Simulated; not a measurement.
# Band gap of LiMgN (Pnma) from density functionals to GW

What gap does each level of theory give for LiMgN (Pnma), and in what time?

Main program and level: unnamed code; density functionals, hybrids and G0W0, plane waves, PAW.

In doubt: masses and optical values from hybrid runs of this build are listed as unsure (step 6), which bears on the screening that GW takes from such a start.

## 1. The structure

It takes space group Pnma (No. 62, orthorhombic). Conventional cell: a = 7.159 Å, b = 3.507 Å, c = 5.014 Å, α = 90.00°, β = 90.00°, γ = 90.00°. Nearest to Li lie 4 N at 2.14 to 2.42 Å and 2 Li at 2.24 Å. Nearest to Mg lie 4 N at 2.09 to 2.17 Å. N has 4 Mg at 2.09 to 2.17 Å and 4 Li at 2.14 to 2.42 Å nearest. Farther neighbours and most contacts between anions are not listed.

The cell and positions come from the Crystallography Open Database and are kept as given unless a step says otherwise. The default PAW set here is soft_2. Its files were made with PBE.

## 2. LDA on the 4×6×6 mesh

Levels along a band path and on the mesh show where this functional puts the band edges.

This step: DFT, LDA, plane waves, PAW.

input.yaml

```yaml
crystal:
  lattice:
    - [7.1586, 0.0, 0.0]
    - [0.0, 3.50691, 0.0]
    - [0.0, 0.0, 5.01424]
  atoms:
    - { symbol: Li, position: [0.0948, 0.25, 0.5281] }
    - { symbol: Li, position: [0.4052, 0.75, 0.0281] }
    - { symbol: Li, position: [0.5948, 0.25, 0.9719] }
    - { symbol: Li, position: [0.9052, 0.75, 0.4719] }
    - { symbol: Mg, position: [0.1442, 0.25, 0.0203] }
    - { symbol: Mg, position: [0.3558, 0.75, 0.5203] }
    - { symbol: Mg, position: [0.6442, 0.25, 0.4797] }
    - { symbol: Mg, position: [0.8558, 0.75, 0.9797] }
    - { symbol: "N", position: [0.3792, 0.25, 0.269] }
    - { symbol: "N", position: [0.1208, 0.75, 0.769] }
    - { symbol: "N", position: [0.8792, 0.25, 0.231] }
    - { symbol: "N", position: [0.6208, 0.75, 0.731] }
kpoints:
  mp_grid: { grid: [4, 6, 6] }
  band_path:
    path:
      - [[0.0, 0.0, 0.0], [0.5, 0.0, 0.0], [0.5, 0.5, 0.0], [0.0, 0.5, 0.0], [0.0, 0.0, 0.0], [0.0, 0.0, 0.5], [0.5, 0.0, 0.5], [0.5, 0.5, 0.5], [0.0, 0.5, 0.5], [0.0, 0.0, 0.5]]
      - [[0.5, 0.0, 0.0], [0.5, 0.0, 0.5]]
      - [[0.0, 0.5, 0.0], [0.0, 0.5, 0.5]]
      - [[0.5, 0.5, 0.0], [0.5, 0.5, 0.5]]
    npoints: 10
hamiltonian:
  xc: lda
scf:
  occupations: { method: fermi_dirac, width: 0.02 }
  n_extra_bands: 8
output:
  eigenvalues: true
  write_density: true
  write_potential: true
  elf: true
  volumetric_format: npy
```

On the command line:

```bash
$ dft run input.yaml --threads 3 --pin off --max-ram 92160MiB --backend cuda --events-out ev --progress --plain --runs-dir out --devices 1 --max-vram 13GiB
```

Numbers of over 12 decimals in the logs are rounded to 6 here.

The log of the run:

```text
scf.n_extra_bands = 8 over 36 filled bands (N_el = 72.0): the run solves 44 bands
GPUs: using 1 of 1 available (devices: 1).
Engine: dft, x86_64-unknown-linux-gnu
Pseudopotentials: kind: paw
Pseudopotential: Li, paw, valence charge 3, recommended cutoff 420 eV (normal), Li.paw
Pseudopotential: Mg, paw, valence charge 10, recommended cutoff 420 eV (normal), Mg.paw
Pseudopotential: N, paw, valence charge 5, recommended cutoff 420 eV (normal), N.paw
Functional definition: SPW92
  exchange = slater_x
  correlation = pw_c
device memory: the entry about to start is reckoned to put 3.7 GiB on a device that reports 34.7 GiB free (of which the cap on the GPU budget leaves the run 13.0 GiB)
GPU FFT provider: cuFFT
GPU libraries: cuBLAS 13.8.2, cuFFT 12.4.0, cuSOLVER 12.3.4
Crystal: 12 atoms, lattice volume = 125.880 Å³
Basis set: ecut = 420 eV, 2469 PW (Γ)
Bands: 44, of which v1, the nominal top of the filled ones, is band 36 counted from 1 (35 counted from 0)
Symmetry: 8 space group operations
Space group: Pnma (ITA 62), of the structure as read, at distance tolerance 5.0e-5 Å
k-points: 48 of 144
Non-local potential: Li, projectors of the file, l = 0: 3, l = 1: 2, l = 2: 1
Non-local potential: Mg, projectors of the file, l = 0: 3, l = 1: 2, l = 2: 1
Non-local potential: N, projectors of the file, l = 0: 2, l = 1: 2, l = 2: 1
PAW form: soft (Blöchl's): semilocal exchange-correlation on the pseudo side does not see the compensation charge
PAW frozen core: Mg, regenerated for the run's functional, and the local potential with it (the file was generated under x = pbe(κ = 0.804, μ = 0.219515), c = pbe(β = 0.066725))
PAW frozen core: N, regenerated for the run's functional, and the local potential with it (the file was generated under x = pbe(κ = 0.804, μ = 0.219515), c = pbe(β = 0.066725))
PAW one-centre angular grid: Li, 110 points (default); XC on 64 Gauss nodes
PAW one-centre angular grid: Mg, 110 points (default); XC on 64 Gauss nodes
PAW one-centre angular grid: N, 110 points (default); XC on 64 Gauss nodes
Initial density: superposition of atomic densities (neutral atoms: chi_scale 0, normalization atom), corrected by the library's trained network
Initial wavefunctions: pseudopotential atomic-orbital guess
GPU buffer pool allocated for 41472 grid points (all kernels)
GPU transforms: local potential and band sums: pruned to the plane-wave sphere, on 48×24×36
Functional: x = slater, c = lda
SCF iter   1: F=—  HF=-9917.817348 eV  |F-HF|=—  |Δ(HF+E_count)|=         —  Δρ=1.10e-2  dr2=1.35e-1  ethr=1.77e-3  ⟨swp⟩=9.4  Hψ=9096  notcnv=0
preconditioner: auto → Resta (q_TF=auto, 2.486 Å⁻¹)  ε∞=4.4  [insulator: Δε(μ)=2.198 eV  Ē_g=10.159 eV  σ=0.020 eV  W_gap=1.00  n_scr=32 (ndim 8)  ℏωp=18.7 eV  f_vac=0.000  D(μ)=0.00/eV (n_scr^D=0)  ε∞_Penn≈4.4]
SCF iter   2: F=—  HF=-9917.755939 eV  |F-HF|=—  |Δ(HF+E_count)|=   6.14e-2  Δρ=3.75e-3  dr2=5.87e-3  ethr=1.87e-4  ⟨swp⟩=3.0  Hψ=4382  notcnv=0  defer=192
SCF iter   3: F=—  HF=-9917.750225 eV  |F-HF|=—  |Δ(HF+E_count)|=   5.71e-3  Δρ=1.30e-3  dr2=1.90e-3  ethr=8.15e-6  ⟨swp⟩=2.0  Hψ=3840  notcnv=0  defer=192
SCF iter   4: F=—  HF=-9917.749774 eV  |F-HF|=—  |Δ(HF+E_count)|=   4.51e-4  Δρ=3.97e-4  dr2=1.19e-4  ethr=2.64e-6  ⟨swp⟩=2.0  Hψ=3456  notcnv=0  defer=192
SCF iter   5: F=—  HF=-9917.749495 eV  |F-HF|=—  |Δ(HF+E_count)|=   2.79e-4  Δρ=5.67e-5  dr2=4.57e-6  ethr=1.66e-7  ⟨swp⟩=2.0  Hψ=2688  notcnv=0  defer=192
SCF iter   6: F=—  HF=-9917.749833 eV  |F-HF|=—  |Δ(HF+E_count)|=   3.37e-4  Δρ=1.37e-5  dr2=3.21e-7  ethr=6.35e-9  ⟨swp⟩=2.0  Hψ=3458  notcnv=0  defer=192
SCF iter   7: F=-9917.749833 eV  HF=-9917.749833 eV  |F-HF|=7.09e-11  |Δ(HF+E_count)|=   3.03e-8  Δρ=1.82e-6  dr2=4.81e-9  ethr=1.39e-10  ⟨swp⟩=7.7  Hψ=5769  notcnv=0
SCF 1 converged in 7 iterations: F = -9917.749833 eV  dr2 = 4.81e-9
[...]
device memory: the entry about to start is reckoned to put 2.0 GiB on a device that reports 34.7 GiB free (of which the cap on the GPU budget leaves the run 13.0 GiB)
NSCF: frozen V_eff on 124 k-points
SCF converged after 7 iterations
Free energy (F): -9917.749833 eV
Harris-Foulkes:  -9917.749833 eV  (|F-HF|=7.09e-11)
Internal energy: -9917.749833 eV  (E = F + TS)
E sigma→0 (E₀):  -9917.749833 eV
Fermi energy:    6.899860 eV
--- Per-component energies (eV) ---
  E_band       = -1607.648375
  E_kinetic    = 918.420067
  E_local      = -7385.491946  (includes V_loc(G=0)·N_el)
  E_nonlocal   = 438.287553
  E_hartree    = 2585.330720
  E_xc         = -402.179783
  E_vxc        = -517.884671  (∫ρ·V_xc dr)
  E_paw        = -1626.322693  (= ΣΔE_a)
  E_vpaw       = -231.640191  (= ΣTr[D̂ρ^β])
  E_aug_tail   = 0.000385  (compensation charges beyond the density's cutoff)
  E_ewald      = -4446.716229
  E_core_change = 0.922094  (= ΣΔE_core)
  E_smearing   = -0.000000  (= −TS)
  E_closure    = -0.000000  (closes the sum)
  Σ components = -9917.749833   (vs F -9917.749833, Δ=0.00e0)
--- Band table (eV; the first three rows and the last of 48) ---
  k-point 0: bands = [... 32 lower, 5.3750, 5.6401, 5.6422, 5.7224, 8.0695, 8.0942, 11.1678, 11.3582, ... 4 higher]
  k-point 1: bands = [... 32 lower, 5.2791, 5.3677, 5.5266, 5.6123, 8.3421, 8.5565, 11.2466, 11.5516, ... 4 higher]
  k-point 2: bands = [... 32 lower, 5.2351, 5.2363, 5.3298, 5.3419, 9.0203, 9.3239, 11.4588, 11.9595, ... 4 higher]
  k-point 47: bands = [... 32 lower, 4.8451, 4.8451, 4.8451, 4.8451, 11.0301, 11.0301, 11.0301, 11.0301, ... 4 higher]
```

Run time: 7.9 s. Hardware: 1 × NVIDIA H100 80GB HBM3 (shared by 6 runs) with 3 threads of AMD EPYC 7R13 (Zen 3), shared host; peak memory 1 GiB.

The column dr2 measures how far the density is from self-consistency, as an energy; F and HF (Harris–Foulkes) agree once it is small.

This step gave:

- filled bands: 36
- gap: 2.347 eV
- valence top at: Γ
- conduction bottom at: Γ
- least direct gap: 2.347 eV

Over mesh and path the gap is 2.347 eV, direct, at k = Γ.

## 3. HSE06 on the 2×4×4 mesh

HSE06 mixes in a quarter of exact exchange at short range.

This step: DFT, HSE06, plane waves, PAW.

input.yaml, the sections that differ from step 2:

```yaml
kpoints:
  mp_grid: { grid: [2, 4, 4] }
  band_path:
    path:
      - [0.0, 0.0, 0.0]
      - [0.5, 0.0, 0.0]
      - [0.5, 0.5, 0.0]
      - [0.0, 0.5, 0.0]
      - [0.0, 0.0, 0.5]
      - [0.5, 0.0, 0.5]
      - [0.5, 0.5, 0.5]
      - [0.0, 0.5, 0.5]
    npoints: 1
hamiltonian:
  xc: hse06
scf:
  occupations: { method: fixed }
  n_extra_bands: 8
# crystal, output: as in step 2
```

The log of the run:

```text
[...]
GPUs: using 1 of 1 available (devices: 1).
[...]
davidson cushion auto → on  (no smearing: the cushion is to keep the highest requested band from converging to the state above it; pin scf.eigensolver.cushion to override)
[...]
GPU FFT provider: cuFFT
GPU libraries: cuBLAS 13.8.2, cuFFT 12.4.0, cuSOLVER 12.3.4
Crystal: 12 atoms, lattice volume = 125.880 Å³
Basis set: ecut = 420 eV, 2469 PW (Γ)
Bands: 44, of which v1, the nominal top of the filled ones, is band 36 counted from 1 (35 counted from 0)
Symmetry: 8 space group operations
[...]
k-points: 18 of 32
[...]
GPU buffer pool allocated for 41472 grid points (all kernels)
[...]
SCF iter   1: F=—  HF=-10057.530451 eV  |F-HF|=—  |Δ(HF+E_count)|=         —  Δρ=1.21e-3  dr2=1.15e-3  ethr=1.77e-3  ⟨swp⟩=8.6  Hψ=3646  notcnv=0
[...]
NSCF: frozen V_eff on 8 k-points
hybrid SCF converged: 2 outer / 10 inner (+2 warm-up), last move |dexx| = 9.54e-7 eV, tail = 4.89e-8 eV
Stability not checked: this state was not tested for a lower state beside it, because the functional holds exact exchange (a hybrid, or Hartree-Fock), whose exchange loop this test does not read (fock_operator; see scf.lower_state_search)
Free energy (F): -10058.588739 eV
Frozen-core exchange: fock
[...]
Internal energy: -10058.588739 eV  (E = F + TS)
E sigma→0 (E₀):  -10058.588739 eV
Fermi energy:    5.196572 eV
[...]
--- Band table (eV; the first three rows and the last of 18) ---
  k-point 0: bands = [... 32 lower, 4.8238, 5.1245, 5.1349, 5.1966, 8.6470, 8.6490, 12.0304, 12.1823, ... 4 higher]
  k-point 1: bands = [... 32 lower, 4.6406, 4.8040, 4.8744, 4.9462, 9.2669, 9.5599, 12.2320, 12.6461, ... 4 higher]
  k-point 2: bands = [... 32 lower, 4.7361, 4.7361, 4.8396, 4.8396, 10.2574, 10.2574, 12.6294, 12.6294, ... 4 higher]
  k-point 17: bands = [... 32 lower, 4.2615, 4.2615, 4.2615, 4.2615, 11.8127, 11.8127, 11.8127, 11.8127, ... 4 higher]
```

The job ended after 29 s (1 × NVIDIA H100 80GB HBM3 (shared by 6 runs) with 3 threads; peak memory 1.3 GiB; 46 s of CPU time).

This step gave:

| Item | Value |
| --- | --- |
| gap | 3.450 eV |
| valence top at | Γ |
| conduction bottom at | Γ |
| least direct gap | 3.450 eV |
| exact-exchange fraction | 0.25 |

Over mesh and listed points the gap is 3.450 eV, direct, at k = Γ. HSE06 against LDA: 3.450 − 2.347 = +1.103 eV. The runs also differ in mesh (4×6×6 and 2×4×4), so how much of this comes from the functional alone is not known.

## 4. PBE0 on the 2×4×4 mesh

PBE0 mixes in a quarter of exact exchange at all distances.

This step: DFT, PBE0, plane waves, PAW.

input.yaml, as its differences from that of step 3:

```diff
@@ -32,3 +32,3 @@
 hamiltonian:
-  xc: hse06
+  xc: pbe0
 scf:
@@ -38,5 +38 @@
   eigenvalues: true
-  write_density: true
-  write_potential: true
-  elf: true
-  volumetric_format: npy
```

The log of the run:

```text
[...]
GPUs: using 1 of 1 available (devices: 1).
[...]
GPU FFT provider: cuFFT
GPU libraries: cuBLAS 13.8.2, cuFFT 12.4.0, cuSOLVER 12.3.4
Crystal: 12 atoms, lattice volume = 125.880 Å³
Basis set: ecut = 420 eV, 2469 PW (Γ)
Bands: 44, of which v1, the nominal top of the filled ones, is band 36 counted from 1 (35 counted from 0)
Symmetry: 8 space group operations
[...]
k-points: 18 of 32
[...]
Fermi energy:    4.818743 eV
[...]
--- Band table (eV; the first three rows and the last of 18) ---
  k-point 0: bands = [... 32 lower, 4.4369, 4.7524, 4.7588, 4.8187, 8.9648, 8.9793, 12.4048, 12.5496, ... 4 higher]
  k-point 1: bands = [... 32 lower, 4.2518, 4.4170, 4.4931, 4.5636, 9.6055, 9.8975, 12.6057, 13.0160, ... 4 higher]
  k-point 2: bands = [... 32 lower, 4.3485, 4.3485, 4.4551, 4.4551, 10.6096, 10.6096, 13.0015, 13.0015, ... 4 higher]
  k-point 17: bands = [... 32 lower, 3.8700, 3.8700, 3.8700, 3.8700, 12.1759, 12.1759, 12.1759, 12.1759, ... 4 higher]
[key lines of the parts left out:]
Free energy (F): -10059.588355 eV
```

Run time: 30 s. Hardware: 1 × NVIDIA H100 80GB HBM3 (shared by 6 runs) with 3 threads; peak memory 1.3 GiB.

This step gave:

| Property | Result |
| --- | --- |
| gap | 4.146 eV |
| valence top at | Γ |
| conduction bottom at | Γ |
| least direct gap | 4.146 eV |
| exact-exchange fraction | 0.25 |

Over mesh and listed points the gap is 4.146 eV, direct, at k = Γ. PBE0 against HSE06: 4.146 − 3.450 = +0.696 eV, with the same mesh, files and cutoff, and both edges at the same k points.

## 5. G0W0@LDA, 2×4×4 mesh, 690 empty bands, screening to 180 eV

G0W0 replaces the xc potential by a self-energy built once from the orbitals of the start. Levels are corrected in the window of bands that the input names, at points of the mesh.

This step: G0W0 on LDA, plane waves, PAW.

input.yaml, as its differences from that of step 4:

```diff
@@ -20,19 +20,11 @@
   mp_grid: { grid: [2, 4, 4] }
-  band_path:
-    path:
-      - [0.0, 0.0, 0.0]
-      - [0.5, 0.0, 0.0]
-      - [0.5, 0.5, 0.0]
-      - [0.0, 0.5, 0.0]
-      - [0.0, 0.0, 0.5]
-      - [0.5, 0.0, 0.5]
-      - [0.5, 0.5, 0.5]
-      - [0.0, 0.5, 0.5]
-    npoints: 1
 hamiltonian:
-  xc: pbe0
+  xc: lda
 scf:
   occupations: { method: fixed }
-  n_extra_bands: 8
-output:
-  eigenvalues: true
+gw:
+  n_empty_bands: 690
+  ecut_chi: 180.0
+  qp_bands: [v4, c4]
+  qp_kpoints: band_edges
+  screening: { model: contour_deformation }
```

The log of the run:

```text
GPUs: using 1 of 1 available (devices: 1).
[...]
GPU FFT provider: cuFFT
GPU libraries: cuBLAS 13.8.2, cuFFT 12.4.0, cuSOLVER 12.3.4
Crystal: 12 atoms, lattice volume = 125.880 Å³
Basis set: ecut = 420 eV, 2469 PW (Γ)
Bands: 48, of which v1, the nominal top of the filled ones, is band 36 counted from 1 (35 counted from 0)
Symmetry: 8 space group operations
[...]
k-points: 18 of 32
[...]
0    40     11.3609    -6.6450    -4.5515   -11.8551  0.7554    12.0295    12.0194  root
[...]
15    37      9.4946    -6.0841    -3.9445   -10.5963  0.7851    10.0672    10.0623  root
    15    38      9.4946    -6.0841    -3.9445   -10.5963  0.7851    10.0672    10.0623  root
    15    39      9.4946    -6.0841    -3.9445   -10.5963  0.7851    10.0672    10.0623  root
    15    40      9.4946    -6.0841    -3.9445   -10.5963  0.7851    10.0672    10.0623  root
[key lines of the parts left out:]
SCF converged after 7 iterations
Free energy (F): -9917.724787 eV
Fermi energy:    5.729095 eV
```

The job ended after 75 s (1 × NVIDIA H100 80GB HBM3 (shared by 6 runs) with 3 threads; peak memory 2.9 GiB).

This step gave:

```
bands summed                                    : 726
RPA ε∞ on this mesh (eigenvalues)               : 4.832, 5.037, 5.364
plane waves in the screening matrix             : 699
G0W0 gap over the corrected points              : 3.547 eV
k of the valence top                            : 0, 0, 0
k of the conduction bottom                      : 0, 0, 0
starting gap on the mesh                        : 2.341 eV
Z at the valence top                            : 0.7346
Z at the conduction bottom                      : 0.8007
least direct G0W0 gap over the corrected points : 3.547 eV
```

Over 14 of 18 irreducible mesh points the G0W0 gap is 3.547 eV, direct, at k = Γ. The LDA gap of this run on the mesh is 2.341 eV. The two states that bound the G0W0 gap lie that far apart at the start, so the correction of the gap is 3.547 − 2.341 = +1.206 eV.

## 6. G0W0@HSE06, 2×4×4 mesh, 690 empty bands, screening to 180 eV

This step: G0W0 on HSE06, plane waves, PAW.

input.yaml, as its differences from that of step 5:

```diff
@@ -21,3 +21,3 @@
 hamiltonian:
-  xc: lda
+  xc: hse06
 scf:
```

The log of the run:

```text
GPUs: using 1 of 1 available (devices: 1).
[...]
GPU FFT provider: cuFFT
GPU libraries: cuBLAS 13.8.2, cuFFT 12.4.0, cuSOLVER 12.3.4
Crystal: 12 atoms, lattice volume = 125.880 Å³
Basis set: ecut = 420 eV, 2469 PW (Γ)
Bands: 48, of which v1, the nominal top of the filled ones, is band 36 counted from 1 (35 counted from 0)
Symmetry: 8 space group operations
[...]
k-points: 18 of 32
[...]
0    39     12.0304    -7.5440    -4.1838   -12.0561  0.7850    12.3601    12.3587  root
     0    40     12.1823    -6.1549    -4.1709   -10.5880  0.7934    12.4455    12.4445  root
[...]
15    37     10.1532    -5.6116    -3.7017    -9.5672  0.8169    10.4077    10.4070  root
    15    38     10.1532    -5.6116    -3.7017    -9.5672  0.8169    10.4077    10.4070  root
    15    39     10.1532    -5.6116    -3.7017    -9.5672  0.8169    10.4077    10.4070  root
    15    40     10.1532    -5.6116    -3.7017    -9.5672  0.8169    10.4077    10.4070  root
[key lines of the parts left out:]
Free energy (F): -10058.588739 eV
Fermi energy:    5.196575 eV
```

Elapsed: 2.3 min, on 1 × NVIDIA H100 80GB HBM3 (shared by 6 runs) with 3 threads; peak memory 3.1 GiB.

This step gave:

```
bands summed                                    : 726
RPA ε∞ on this mesh (eigenvalues)               : 3.811, 3.904, 4.106
plane waves in the screening matrix             : 699
G0W0 gap over the corrected points              : 4.081 eV
k of the valence top                            : 0, 0, 0
k of the conduction bottom                      : 0, 0, 0
starting gap on the mesh                        : 3.450 eV
Z at the valence top                            : 0.7715
Z at the conduction bottom                      : 0.8296
least direct G0W0 gap over the corrected points : 4.081 eV
```

Over 13 of 18 irreducible mesh points the G0W0 gap is 4.081 eV, direct, at k = Γ. The HSE06 gap of this run on the mesh is 3.450 eV. Other states bound it: the two that bound the G0W0 gap lie 3.452 eV apart in HSE06, so state for state the correction is 4.081 − 3.452 = +0.629 eV, while gap against gap it is 4.081 − 3.450 = +0.631 eV. G0W0@HSE06 against G0W0@LDA with 726 bands: 4.081 − 3.547 = +0.534 eV, with the same mesh, files and cutoffs, and both edges at the same k points.

(Continued in part 2 of 2.)

[Paths, hosts, dates, memory and timing lines, banners, echoed tables and standing remarks are left out of the program output.]

[Logs are printed without paths, hosts, clocks, repeated set-up lines and the standing remarks that a program may print on its own settings, such as how far it seeks lower states.]

[Runs of the session that timed out or met a known fault of the program may be left out.]

[Cells called generated may have been cut or substituted from an entry of the Crystallography Open Database or the Materials Project.]

[Hosts, paths, dates, database ids (printed as entryN), source tags and the programs' standing remarks are cut or masked in the printed files.]

[Where an RPA ε∞ is given, it is that of the G0W0 mesh and is not shown converged in it. Names of k-points follow the symmetry that the program found, which can be lower than the space group named. Band edges on a path are those of the sampled points; other points can move an edge, and change direct to indirect where valleys lie close.]

[Hybrid gaps are those of their k-mesh and are not shown converged in it.]
